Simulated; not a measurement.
## V_Zn-H1 (0) in a 64-atom cell of ZnSe (F-43m)

How does the lattice of ZnSe (F-43m) respond to V_Zn-H1 at charge 0, and which states lie at the filling edge? The model is a cell of 64 host atoms with 1 Zn taken out and 1 H put in.

Main program and level: unnamed code; plane-wave PAW DFT, LDA; relaxation and single points of a defect supercell.

## Step 1: The structure

The cell holds 64 atoms: 31 Zn, 32 Se and 1 H. Its edges and angles: a = 11.133 Å, b = 11.133 Å, c = 11.133 Å, α = 90.0°, β = 90.0°, γ = 90.0°. It derives from ZnSe (space group F-43m). Nearest the centre at fractional (0.500, 0.500, 0.500): H64 at 0.95 Å, Se8 at 2.41 Å, Se46 at 2.41 Å, Se31 at 2.41 Å, Se53 at 2.41 Å, Zn27 at 3.94 Å, Zn19 at 3.94 Å, Zn12 at 3.94 Å.

As a file:

```xyz
64
Lattice="11.1328 0.0000 0.0000 0.0000 0.0000 -11.1328 0.0000 11.1328 0.0000" Properties=species:S:1:pos:R:3 pbc="T T T"
Zn    0.0000    0.0000    0.0000
Zn    0.0000    2.7832   -2.7832
Zn    2.7832    2.7832    0.0000
Zn    2.7832    0.0000   -2.7832
Se    1.3916    4.1748   -1.3916
Se    1.3916    1.3916   -4.1748
Se    4.1748    1.3916   -1.3916
Se    4.1748    4.1748   -4.1748
Zn    0.0000    5.5664    0.0000
Zn    0.0000    8.3496   -2.7832
Zn    2.7832    8.3496    0.0000
Zn    2.7832    5.5664   -2.7832
Se    1.3916    9.7412   -1.3916
Se    1.3916    6.9580   -4.1748
Se    4.1748    6.9580   -1.3916
Se    4.1748    9.7412   -4.1748
Zn    0.0000    0.0000   -5.5664
Zn    0.0000    2.7832   -8.3496
Zn    2.7832    2.7832   -5.5664
Zn    2.7832    0.0000   -8.3496
Se    1.3916    4.1748   -6.9580
Se    1.3916    1.3916   -9.7412
Se    4.1748    1.3916   -6.9580
Se    4.1748    4.1748   -9.7412
Zn    0.0000    5.5664   -5.5664
Zn    0.0000    8.3496   -8.3496
Zn    2.7832    8.3496   -5.5664
Zn    2.7832    5.5664   -8.3496
Se    1.3916    9.7412   -6.9580
Se    1.3916    6.9580   -9.7412
Se    4.1748    6.9580   -6.9580
Se    4.1748    9.7412   -9.7412
Zn    5.5664    0.0000    0.0000
Zn    5.5664    2.7832   -2.7832
Zn    8.3496    2.7832    0.0000
Zn    8.3496    0.0000   -2.7832
Se    6.9580    4.1748   -1.3916
Se    6.9580    1.3916   -4.1748
Se    9.7412    1.3916   -1.3916
Se    9.7412    4.1748   -4.1748
Zn    5.5664    5.5664    0.0000
Zn    5.5664    8.3496   -2.7832
Zn    8.3496    8.3496    0.0000
Zn    8.3496    5.5664   -2.7832
Se    6.9580    9.7412   -1.3916
Se    6.9580    6.9580   -4.1748
Se    9.7412    6.9580   -1.3916
Se    9.7412    9.7412   -4.1748
Zn    5.5664    0.0000   -5.5664
Zn    5.5664    2.7832   -8.3496
Zn    8.3496    2.7832   -5.5664
Zn    8.3496    0.0000   -8.3496
Se    6.9580    4.1748   -6.9580
Se    6.9580    1.3916   -9.7412
Se    9.7412    1.3916   -6.9580
Se    9.7412    4.1748   -9.7412
Zn    5.5664    8.3496   -8.3496
Zn    8.3496    8.3496   -5.5664
Zn    8.3496    5.5664   -8.3496
Se    6.9580    9.7412   -6.9580
Se    6.9580    6.9580   -9.7412
Se    9.7412    6.9580   -6.9580
Se    9.7412    9.7412   -9.7412
H     5.0191    5.0191   -5.0191
```

Known beforehand: the electronic dielectric constant, 7.35, and the static one, 9.84, computed on the host (DFPT, PBEsol, on the LDA cell), and a cell off the functional's own equilibrium shifts the ionic part.

The cell's shortest repeat is 11.1 Å.

The run is spin-polarised, with the moment locked to 1 μB.

## Step 2: Relaxing the atoms, LDA

Random displacements of about 0.05 Å break the site symmetry at the start, so that the relaxation can reach a distorted minimum if there is one. Forces are taken at the zone centre alone. The electron count is odd, so at least one spin is unpaired; this run locks the moment at 1 μB.

Contents of q0_M1.relax_smeared/input.yaml:

```yaml
crystal:
  lattice:
    - [5.56637731, 0.0, 0.0]
    - [0.0, 0.0, -5.56637731]
    - [0.0, 5.56637731, 0.0]
  atoms:
    - { symbol: Zn, position: [0.0, 0.0, 0.0] }
    - { symbol: Zn, position: [0.0, 0.5, 0.5] }
    - { symbol: Zn, position: [0.5, 0.0, 0.5] }
    - { symbol: Zn, position: [0.5, 0.5, 0.0] }
    - { symbol: Se, position: [0.25, 0.25, 0.75] }
    - { symbol: Se, position: [0.25, 0.75, 0.25] }
    - { symbol: Se, position: [0.75, 0.25, 0.25] }
    - { symbol: Se, position: [0.75, 0.75, 0.75] }
  supercell: [2, 2, 2]
  defects:
    - { vacancy: 56 }
    - { interstitial: { symbol: H, position: [0.450841, 0.450841, 0.450841] } }
basis:
  ecutwfc: 420
  xc_grid: 2
hamiltonian:
  xc: lda
kpoints:
  mp_grid: { grid: [1, 1, 1] }
magnetization:
  spin_polarized: true
  initial_magnetization: 1
  spin_locking: { lock_magnetization: hard }
scf:
  occupations: { method: fermi_dirac, width: 0.01 }
  max_iter: 100
output:
  forces: true
  charged_corrections:
    epsilon: 7.35
    static_epsilon: 9.84
    defect_position: [0.5, 0.5, 0.5]
relax:
  f_tol: 0.01
  max_steps: 80
  random_displacement: { amplitude: 0.05, seed: 9885 }
checkpoint:
  write: "../q0_M1.relax_smeared.run"
  compress: false
  write_wavefunctions: true
  write_every: 100000
```

Run with:

```console
> dft run input.yaml --threads 4 --pin off --max-ram 14131MiB --backend cpu --events-out ev --progress --plain --runs-dir out
```

Numbers of over 12 decimals in the logs are rounded to 6 here.

What it wrote:

```text
[... repeated set-up lines and file paths are left out, and long positions are rounded to six places ...]
Engine: dft, aarch64-unknown-linux-gnu
Pseudopotentials: kind: paw
Pseudopotential: Zn, paw, valence charge 12, recommended cutoff 420 eV (normal), Zn.paw
Pseudopotential: Se, paw, valence charge 16, recommended cutoff 420 eV (normal), Se.paw
Pseudopotential: H, paw, valence charge 1, recommended cutoff 420 eV (normal), H.paw
Functional definition: SPW92
  exchange = slater_x
  correlation = pw_c
Crystal: 64 atoms, lattice volume = 1379.774 Å³
Basis set: ecut = 420 eV, 27081 PW (Γ), exchange–correlation on 150×150×150 points (8 copies of the dense FFT grid, shifted against one another)
Bands: 532, of which v1, the nominal top of the filled ones, is band 443 counted from 1 (442 counted from 0)
Symmetry: 1 space group operations
k-points: 1
Non-local potential: Zn, projectors of the file, l = 0: 2, l = 1: 2, l = 2: 3, l = 3: 1
Non-local potential: Se, projectors of the file, l = 0: 2, l = 1: 2, l = 2: 3, l = 3: 1
Non-local potential: H, projectors of the file, l = 0: 2, l = 1: 1
PAW form: soft (Blöchl's): semilocal exchange-correlation on the pseudo side does not see the compensation charge
PAW frozen core: Zn, regenerated for the run's functional, and the local potential with it (the file was generated under x = pbe(κ = 0.804, μ = 0.219515), c = pbe(β = 0.066725))
PAW frozen core: Se, regenerated for the run's functional, and the local potential with it (the file was generated under x = pbe(κ = 0.804, μ = 0.219515), c = pbe(β = 0.066725))
PAW one-centre angular grid: Zn, 590 points (default); XC on 64 Gauss nodes
PAW one-centre angular grid: Se, 590 points (default); XC on 64 Gauss nodes
PAW one-centre angular grid: H, 110 points (default); XC on 64 Gauss nodes
Initial density: superposition of atomic densities (chi_scale 0.1, normalization cell, long waves kept (reshape's long-wave potential 0.20 eV rms))
Starting moments: Σ|m| = 1 μB on 64 of 64 sites
Initial wavefunctions: pseudopotential atomic-orbital guess
Functional: x = slater, c = lda
SCF iter   1: F=—  HF=-272961.497187 eV  |F-HF|=—  |Δ(HF+E_count)|=         —  Δρ=2.76e-2 (↑2.65e-2 ↓2.76e-2)  dr2=2.92e1  dr2_m=5.93e-2  M=1.000 μB ∫|m|=1.038 μB  β_m=0.30  ethr=3.10e-3  ⟨swp⟩=5.0  Hψ=3874  notcnv=0  defer=106
preconditioner: auto → Resta (q_TF=auto, 2.534 Å⁻¹)  ε∞=4.8  [insulator: Δε(μ)=0.062 eV  Ē_g=12.144 eV  σ=0.010 eV  W_gap=0.91  n_scr=388 (ndim 8)  ℏωp=23.8 eV  f_vac=0.040  D(μ)=8.30/eV (n_scr^D=26)  ε∞_Penn≈4.8]
spin=Collinear: Resta preconditioning applied to the charge; magnetization (m = ρ↑ − ρ↓) channel mixes plain (no charge-response kernel on spin).
SCF iter   2: F=—  HF=-272954.452727 eV  |F-HF|=—  |Δ(HF+E_count)|=    7.04e0  Δρ=1.47e-2 (↑1.46e-2 ↓1.47e-2)  dr2=9.45e0  dr2_m=1.72e-2  M=1.000 μB ∫|m|=1.041 μB  β_m=0.43  ethr=3.10e-3  ⟨swp⟩=2.0  Hψ=1628  notcnv=0  defer=162
SCF iter   3: F=—  HF=-272951.234148 eV  |F-HF|=—  |Δ(HF+E_count)|=    3.22e0  Δρ=6.47e-3 (↑6.47e-3 ↓6.36e-3)  dr2=2.14e0  dr2_m=2.33e-3  M=1.000 μB ∫|m|=1.057 μB  β_m=0.52  ethr=1.07e-3  ⟨swp⟩=3.0  Hψ=1484  notcnv=0  defer=162
SCF iter   4: F=—  HF=-272950.542609 eV  |F-HF|=—  |Δ(HF+E_count)|=   6.92e-1  Δρ=2.16e-3 (↑2.09e-3 ↓2.16e-3)  dr2=2.59e-1  dr2_m=1.02e-4  M=1.000 μB ∫|m|=1.073 μB  β_m=0.76  ethr=2.42e-4  ⟨swp⟩=2.0  Hψ=1736  notcnv=0  defer=162
SCF iter   5: F=—  HF=-272950.545558 eV  |F-HF|=—  |Δ(HF+E_count)|=   2.95e-3  Δρ=7.39e-4 (↑5.67e-4 ↓7.39e-4)  dr2=5.13e-2  dr2_m=6.24e-4  M=1.000 μB ∫|m|=1.079 μB  β_m=0.68  ethr=2.92e-5  ⟨swp⟩=3.0  Hψ=1516  notcnv=0  defer=162
SCF iter   6: F=—  HF=-272950.534254 eV  |F-HF|=—  |Δ(HF+E_count)|=   1.13e-2  Δρ=3.83e-4 (↑3.70e-4 ↓3.83e-4)  dr2=2.42e-2  dr2_m=1.79e-5  M=1.000 μB ∫|m|=1.078 μB  β_m=0.84  ethr=5.80e-6  ⟨swp⟩=2.0  Hψ=1804  notcnv=0  defer=162
SCF iter   7: F=—  HF=-272950.535653 eV  |F-HF|=—  |Δ(HF+E_count)|=   1.40e-3  Δρ=3.39e-4 (↑3.16e-4 ↓3.39e-4)  dr2=1.19e-2  dr2_m=3.21e-5  M=1.000 μB ∫|m|=1.078 μB  β_m=0.73  ethr=2.74e-6  ⟨swp⟩=3.0  Hψ=1422  notcnv=0  defer=162
SCF iter   8: F=—  HF=-272950.532720 eV  |F-HF|=—  |Δ(HF+E_count)|=   2.93e-3  Δρ=1.52e-4 (↑1.50e-4 ↓1.52e-4)  dr2=4.01e-3  dr2_m=1.01e-6  M=1.000 μB ∫|m|=1.078 μB  β_m=0.70  ethr=1.34e-6  ⟨swp⟩=2.0  Hψ=1420  notcnv=0  defer=162
SCF iter   9: F=—  HF=-272950.531944 eV  |F-HF|=—  |Δ(HF+E_count)|=   7.76e-4  Δρ=6.16e-5 (↑5.99e-5 ↓6.16e-5)  dr2=1.74e-3  dr2_m=7.36e-7  M=1.000 μB ∫|m|=1.078 μB  β_m=0.85  ethr=4.53e-7  ⟨swp⟩=2.0  Hψ=1403  notcnv=0  defer=162
SCF iter  10: F=—  HF=-272950.530854 eV  |F-HF|=—  |Δ(HF+E_count)|=   1.09e-3  Δρ=6.36e-5 (↑5.42e-5 ↓6.36e-5)  dr2=6.83e-4  dr2_m=3.99e-6  M=1.000 μB ∫|m|=1.078 μB  β_m=0.79  ethr=1.97e-7  ⟨swp⟩=2.0  Hψ=1950  notcnv=0  defer=162
SCF iter  11: F=—  HF=-272950.530714 eV  |F-HF|=—  |Δ(HF+E_count)|=   1.40e-4  Δρ=3.97e-5 (↑3.80e-5 ↓3.97e-5)  dr2=2.05e-4  dr2_m=2.66e-7  M=1.000 μB ∫|m|=1.078 μB  β_m=0.87  ethr=7.72e-8  ⟨swp⟩=2.0  Hψ=1788  notcnv=0  defer=162
SCF iter  12: F=—  HF=-272950.530705 eV  |F-HF|=—  |Δ(HF+E_count)|=   9.38e-6  Δρ=2.29e-5 (↑2.12e-5 ↓2.29e-5)  dr2=4.50e-5  dr2_m=1.21e-7  M=1.000 μB ∫|m|=1.078 μB  β_m=0.72  ethr=2.32e-8  ⟨swp⟩=2.0  Hψ=1490  notcnv=0  defer=162
SCF iter  13: F=—  HF=-272950.530694 eV  |F-HF|=—  |Δ(HF+E_count)|=   1.02e-5  Δρ=9.85e-6 (↑9.22e-6 ↓9.85e-6)  dr2=2.19e-5  dr2_m=2.37e-8  M=1.000 μB ∫|m|=1.078 μB  β_m=0.71  ethr=5.08e-9  ⟨swp⟩=2.0  Hψ=2108  notcnv=0  defer=162
SCF iter  14: F=—  HF=-272950.530692 eV  |F-HF|=—  |Δ(HF+E_count)|=   2.75e-6  Δρ=5.23e-6 (↑5.05e-6 ↓5.23e-6)  dr2=1.28e-5  dr2_m=9.55e-9  M=1.000 μB ∫|m|=1.078 μB  β_m=0.74  ethr=2.48e-9  ⟨swp⟩=2.0  Hψ=1162  notcnv=0  defer=162
SCF iter  15: F=—  HF=-272950.530690 eV  |F-HF|=—  |Δ(HF+E_count)|=   1.37e-6  Δρ=4.67e-6 (↑4.06e-6 ↓4.67e-6)  dr2=6.24e-6  dr2_m=1.35e-8  M=1.000 μB ∫|m|=1.078 μB  β_m=0.70  ethr=1.45e-9  ⟨swp⟩=2.0  Hψ=1719  notcnv=0  defer=162
SCF iter  16: F=-272950.530688 eV  HF=-272950.530689 eV  |F-HF|=7.72e-7  |Δ(HF+E_count)|=   1.45e-6  Δρ=2.27e-6 (↑1.89e-6 ↓2.27e-6)  dr2=8.77e-7  dr2_m=4.31e-9  M=1.000 μB ∫|m|=1.078 μB  ethr=2.82e-10  ⟨swp⟩=3.0  Hψ=3514  notcnv=0
SCF 1 converged in 16 iterations: F = -272950.530688 eV  dr2 = 8.77e-7
  greatest PAW one-centre occupation: 1.000 electrons in one spin orbital (limit 2), on the Se atom at site 7 (counted from 0), in its partial waves of l = 2
relax step   1: F+E_penalty+E_count = -272950.53068799 eV  Δ(F+E_penalty+E_count) = +0.000e0 eV  max|allowed force component| = 9.537e-1 eV/Å  Δτ_max = 0.0000 Å  (16 SCF iters, dr2 threshold 2.50e-6 eV, accepted)
[... the SCF cycles and remarks between the steps are left out from here to the last step ...]
relax step   2: F+E_penalty+E_count = -272951.33164009 eV  Δ(F+E_penalty+E_count) = -8.010e-1 eV  max|allowed force component| = 3.466e-1 eV/Å  Δτ_max = 0.1559 Å  (8 SCF iters, dr2 threshold 5.68e-5 eV, accepted)
relax step   3: F+E_penalty+E_count = -272951.48881475 eV  Δ(F+E_penalty+E_count) = -1.572e-1 eV  max|allowed force component| = 7.935e-2 eV/Å  Δτ_max = 0.0879 Å  (10 SCF iters, dr2 threshold 7.51e-6 eV, accepted)
relax step   4: F+E_penalty+E_count = -272951.49425760 eV  Δ(F+E_penalty+E_count) = -5.443e-3 eV  max|allowed force component| = 3.235e-2 eV/Å  Δτ_max = 0.0262 Å  (10 SCF iters, dr2 threshold 3.94e-7 eV, accepted)
SCF iter   1: F=—  HF=-272951.495774 eV  |F-HF|=—  |Δ(HF+E_count)|=         —  Δρ=1.55e-4 (↑1.50e-4 ↓1.55e-4)  dr2=6.60e-4  dr2_m=3.85e-6  M=1.000 μB ∫|m|=1.077 μB  β_m=0.30  ethr=7.92e-7  ⟨swp⟩=6.0  Hψ=2968  notcnv=0  defer=162
SCF iter   2: F=—  HF=-272951.495647 eV  |F-HF|=—  |Δ(HF+E_count)|=   1.27e-4  Δρ=1.11e-4 (↑1.07e-4 ↓1.11e-4)  dr2=3.52e-4  dr2_m=1.86e-6  M=1.000 μB ∫|m|=1.077 μB  β_m=0.65  ethr=7.46e-8  ⟨swp⟩=1.0  Hψ=1224  notcnv=0  defer=162
SCF iter   3: F=—  HF=-272951.495523 eV  |F-HF|=—  |Δ(HF+E_count)|=   1.24e-4  Δρ=1.07e-5 (↑1.07e-5 ↓1.06e-5)  dr2=1.19e-5  dr2_m=3.50e-9  M=1.000 μB ∫|m|=1.077 μB  β_m=0.78  ethr=3.98e-8  ⟨swp⟩=2.0  Hψ=1788  notcnv=0  defer=162
SCF iter   4: F=—  HF=-272951.494589 eV  |F-HF|=—  |Δ(HF+E_count)|=   9.34e-4  Δρ=9.10e-6 (↑8.85e-6 ↓9.10e-6)  dr2=6.00e-6  dr2_m=6.71e-9  M=1.000 μB ∫|m|=1.077 μB  β_m=0.69  ethr=1.35e-9  ⟨swp⟩=2.0  Hψ=1788  notcnv=0  defer=162
SCF iter   5: F=—  HF=-272951.494588 eV  |F-HF|=—  |Δ(HF+E_count)|=   1.65e-6  Δρ=2.41e-6 (↑2.36e-6 ↓2.41e-6)  dr2=2.64e-6  dr2_m=1.19e-9  M=1.000 μB ∫|m|=1.077 μB  β_m=0.79  ethr=6.78e-10  ⟨swp⟩=2.0  Hψ=1468  notcnv=0  defer=162
SCF iter   6: F=—  HF=-272951.494588 eV  |F-HF|=—  |Δ(HF+E_count)|=   2.54e-7  Δρ=1.29e-6 (↑1.29e-6 ↓1.29e-6)  dr2=1.26e-6  dr2_m=1.01e-10  M=1.000 μB ∫|m|=1.077 μB  β_m=0.87  ethr=2.99e-10  ⟨swp⟩=2.0  Hψ=1492  notcnv=0  defer=162
SCF iter   7: F=—  HF=-272951.494587 eV  |F-HF|=—  |Δ(HF+E_count)|=   1.59e-7  Δρ=9.41e-7 (↑8.66e-7 ↓9.41e-7)  dr2=3.39e-7  dr2_m=3.00e-10  M=1.000 μB ∫|m|=1.077 μB  β_m=0.80  ethr=1.43e-10  ⟨swp⟩=2.0  Hψ=1788  notcnv=0  defer=162
SCF iter   8: F=-272951.494587 eV  HF=-272951.494587 eV  |F-HF|=7.90e-8  |Δ(HF+E_count)|=   7.69e-8  Δρ=5.49e-7 (↑5.22e-7 ↓5.49e-7)  dr2=9.81e-8  dr2_m=1.09e-10  M=1.000 μB ∫|m|=1.077 μB  ethr=1.13e-11  ⟨swp⟩=5.0  Hψ=3475  notcnv=0
SCF 5 converged in 8 iterations: F = -272951.494587 eV  dr2 = 9.81e-8
relax step   5: F+E_penalty+E_count = -272951.49458723 eV  Δ(F+E_penalty+E_count) = -3.296e-4 eV  max|allowed force component| = 8.247e-3 eV/Å  Δτ_max = 0.0096 Å  (8 SCF iters, accepted)
NSCF: frozen V_eff on 1 k-points
the band table was solved once a step of the walk had ended and its energy, with any forces and stress, was formed, with the checks that follow a solve (3305 applications of the Hamiltonian). They found nothing against the state; [...]
SCF converged after 8 iterations
Stability checked in part: among states of this total moment the steps that led to this state did not find it unstable. No probe was made; neither looks for a lower state of another moment (fixed_total_moment; see scf.lower_state_search)
Magnetization: 1.0000 μB (443.0000 up, 442.0000 down)
Absolute magnetization: 1.0437 μB (∫|ρ↑−ρ↓|, with the PAW one-centre terms)
Spin contamination: 0.0001 ħ² per cell (⟨S²⟩ above its minimum at these occupations)
Per-site moments (μB) at R_I (Å): [(0.00283783, 0.992732), (0.00308573, 0.990658), (0.00307578, 0.990589), [... 61 left out ...]
Free energy (F): -272951.494587 eV
Harris-Foulkes:  -272951.494587 eV  (|F-HF|=7.90e-8)
Internal energy: -272951.480720 eV  (E = F + TS)
E sigma→0 (E₀):  -272951.487654 eV
Entropy (-TS):   -0.013867 eV (-0.217 meV/atom)
Fermi energy:    7.171624 (↑ 7.761743, ↓ 7.171445) eV
--- Per-component energies (eV) ---
  E_band       = -12193.517185
  E_kinetic    = 7951.327717
  E_local      = -137387.473189  (includes V_loc(G=0)·N_el)
  E_nonlocal   = 260.645492
  E_hartree    = 63660.525097
  E_xc         = -7542.747211
  E_vxc        = -4846.047926  (∫ρ·V_xc dr)
  E_paw        = -112900.554979  (= ΣΔE_a)
  E_vpaw       = -5492.989701  (= ΣTr[D̂ρ^β])
  E_aug_tail   = -0.031317  (compensation charges beyond the density's cutoff)
  E_ewald      = -87112.399303
  E_core_change = 119.226974  (= ΣΔE_core)
  E_smearing   = -0.013867  (= −TS)
  E_closure    = 0.000000  (closes the sum)
  Σ components = -272951.494587   (vs F -272951.494587, Δ=0.00e0)
--- Forces (eV/Å), atoms counted from 1 ---
  atom   1  Zn     0.00187521     0.00120061    -0.00264759
  atom   2  Zn     0.00218665    -0.00041341     0.00208686
  [... 5 atoms left out ...]
  atom   8  Se     0.00416782     0.00432321    -0.00432118
  [... 3 atoms left out ...]
  atom  12  Zn    -0.00227530    -0.00086099     0.00225258
  [... 6 atoms left out ...]
  atom  19  Zn    -0.00269056    -0.00152845     0.00308914
  [... 7 atoms left out ...]
  atom  27  Zn    -0.00128013     0.00159166     0.00443816
  [... 3 atoms left out ...]
  atom  31  Se     0.00160831     0.00206450     0.00005741
  [... 10 atoms left out ...]
  atom  42  Zn    -0.00537479     0.00148777     0.00200549
  [... 1 atom left out ...]
  atom  44  Zn     0.00129473    -0.00486712     0.00114071
  [... 1 atom left out ...]
  atom  46  Se     0.00239338     0.00276621    -0.00198327
  [... 6 atoms left out ...]
  atom  53  Se     0.00179170     0.00128378    -0.00031231
  [... 10 atoms left out ...]
  atom  64  H     -0.00824744    -0.00763192     0.00579320
  max |Σ_I F_I| component: 2.88e-5 eV/Å
--- Band table (eV) ---
  k-point 0 ↑: bands = ["-40.8293", "-40.7842", "-40.7841", "-40.7035", [... 524 left out ...] "14.1115", "14.1649", "14.1650", "14.3269"]
  k-point 0 ↓: bands = ["-40.8276", "-40.7820", "-40.7820", "-40.7002", [... 524 left out ...] "14.1182", "14.1729", "14.1730", "14.3341"]
--- Relaxed structure (5 steps of the walk, 5 accepted, 0 SCFs on fresh bases) ---
  F+E_penalty+E_count = -272951.49458723 eV   max|allowed force component| = 8.247e-3 eV/Å
  atoms:
    - { symbol: Zn, position: [0.000530, -0.000206, -0.000159] }
    - { symbol: Zn, position: [-0.000380, 0.251210, 0.251219] }
    [... 5 atoms left out ...]
    - { symbol: Se, position: [0.366575, 0.365796, 0.365863] }
    [... 3 atoms left out ...]
    - { symbol: Zn, position: [0.246480, 0.245700, 0.507312] }
    [... 6 atoms left out ...]
    - { symbol: Zn, position: [0.246511, 0.507382, 0.245818] }
    [... 7 atoms left out ...]
    - { symbol: Zn, position: [0.256200, 0.506395, 0.746834] }
    [... 3 atoms left out ...]
    - { symbol: Se, position: [0.383527, 0.615703, 0.615701] }
    [... 10 atoms left out ...]
    - { symbol: Zn, position: [0.507240, 0.255424, 0.746845] }
    [... 1 atom left out ...]
    - { symbol: Zn, position: [0.747543, 0.255413, 0.506515] }
    [... 1 atom left out ...]
    - { symbol: Se, position: [0.616330, 0.382815, 0.615624] }
    [... 6 atoms left out ...]
    - { symbol: Se, position: [0.616359, 0.615724, 0.382836] }
    [... 10 atoms left out ...]
    - { symbol: H, position: [0.444512, 0.443240, 0.443701] }
```

Elapsed: 3.6 min, on 4 threads of Arm Neoverse V2, shared host; peak memory 4 GiB; 14 min of CPU time.

Relaxation path:

```csv
step,energy less that of the first step (eV),largest force component (eV/Å)
1,0.0000,0.9537
2,-0.8010,0.3466
3,-0.9581,0.0794
4,-0.9636,0.0324
5,-0.9639,0.0082
```

The atoms that moved most (Å, from the sites as typed, ahead of the random displacement, the mean shift of all atoms taken out):

```csv
atom,dx,dy,dz,length
Se8,-0.098,-0.098,0.098,0.169
Se46,-0.100,-0.100,-0.091,0.169
Se53,-0.100,0.091,0.099,0.168
Se31,0.091,-0.100,0.099,0.167
H64,-0.074,-0.076,0.080,0.133
Zn19,-0.043,-0.043,-0.087,0.106
Zn58,-0.066,-0.066,0.049,0.105
Zn42,0.077,-0.031,-0.065,0.105
```

The largest force component ends at 0.0082 eV/Å, within the tolerance of 0.01 eV/Å. The energy fell by 0.96 eV, counted from the randomly displaced start.

The atoms nearest to the centre after the run:

```csv
atom,distance (Å)
H64,1.083
Se31,2.236
Se46,2.244
Se53,2.245
Se8,2.582
Zn57,3.838
Zn58,3.843
Zn59,3.843
Zn27,3.863
Zn28,3.863
Zn50,3.869
Zn42,3.869
Zn51,3.874
Zn44,3.875
```

Neighbours of the added atoms: H64: Se8 1.50, Se46 2.79, Se53 2.79 Å.

(Continued in part 2 of 2.)

[Logs are printed without paths, hosts, clocks, repeated set-up lines and the standing remarks that a program may print on its own settings, such as how far it seeks lower states.]

[Hosts, paths, dates, database ids (printed as entryN), source tags and the programs' standing remarks are cut or masked in the printed files.]

[A defect's name tells the site on which it was built; relaxed atoms can leave that site.]

[For some hosts the program warned that the k-mesh of the response run may be too coarse for force constants and the static dielectric constant; such warnings are not shown here.]
